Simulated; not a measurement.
# TlBi2 (P6/mmm): heat capacity C_V against temperature, fitted and tested on a withheld row

System: TlBi2 (P6/mmm), 1 Tl and 2 Bi in the cell. Cell as run: a = 5.610, b = 5.610, c = 3.365 Å, angles 90.0, 90.0, 120.0°, 3 atoms. From the study “TlBi2 (P6/mmm): phonons and vibrational spectra”.

Method: DFT PBEsol, scalar-relativistic, plane waves, PAW; PAW set soft_1. Settings shared by all rows: cutoff 420 eV, 12×12×16 k-mesh, 2×2×4 q-mesh, Methfessel-Paxton occupations, smearing width 0.2 eV, PAW set soft 1. The phonon runs are without spin polarisation, although the cell has an odd electron count. Spin-orbit coupling is left out, which can matter for the heavy elements here. These are harmonic frequencies at zero temperature: anharmonic shifts, linewidths and thermal expansion are left out.

Harmonic thermodynamic functions per atom, from the density of states. Interpolated from a 2×2×4 q mesh.

The table, with one value held back:

| temperature (K) | heat capacity C_V (J/mol-atom/K) |
| --- | --- |
| 0 | 0.00 |
| 50 | 20.65 |
| 100 | 23.73 |
| 200 | ? |
| 300 | 24.80 |
| 400 | 24.86 |
| 500 | 24.89 |
| 600 | 24.91 |
| 700 | 24.92 |
| 800 | 24.92 |
| 900 | 24.93 |
| 1000 | 24.93 |

**Question.** Choose a law, fit it, and give the withheld heat capacity C_V (temperature = 200 K).

**Law.** At high temperature the harmonic heat capacity approaches 3R as C_V = 3R (1 − Θ²/20T² + b/T⁴), a parabola in 1/T², with Θ the second-moment Debye temperature. Only rows above 0.85 × 3R are used. In symbols, C_V = c0 + c1 w + c2 w², w = 10⁴/T², with heat capacity C_V in J/mol-atom/K.

**Fit.** Least squares on 9 rows gives c0 = 24.9442, c1 = -1.3188 and c2 = 0.10461.

| temperature (K) | w | computed | fit | computed − fit |
| --- | --- | --- | --- | --- |
| 100 | 1 | 23.73 | 23.730 | 0.000 |
| 300 | 0.11111 | 24.80 | 24.799 | 0.001 |
| 400 | 0.0625 | 24.86 | 24.862 | -0.002 |
| 500 | 0.04 | 24.89 | 24.892 | -0.002 |
| 600 | 0.027778 | 24.91 | 24.908 | 0.002 |
| 700 | 0.020408 | 24.92 | 24.917 | 0.003 |
| 800 | 0.015625 | 24.92 | 24.924 | -0.004 |
| 900 | 0.012346 | 24.93 | 24.928 | 0.002 |
| 1000 | 0.01 | 24.93 | 24.931 | -0.001 |

The intercept, 24.94, stands against 3R = 24.94 J/(mol K). From the linear term, Θ = √(−20 × 10⁴ c1 / c0) = 103 K.

**Prediction.** At temperature = 200 K, w = 0.25, so the law predicts 24.621 J/mol-atom/K. The computed value is 24.63 J/mol-atom/K, 0.009 above the prediction (under 0.1 % of it). The row lies between fitted rows, so this is an interpolation. The miss is 4.3 times the rms residual of the fit, 0.002.

The run (DFPT phonons, PBEsol, TlBi2, 3 atoms, k-mesh 12×12×16, cutoff 420 eV, q-mesh 2×2×4) took 11 min on 4 threads of Arm Neoverse V2, shared host.

[Hosts, paths, dates, database ids (printed as entryN), source tags and the programs' standing remarks are cut or masked in the printed files.]
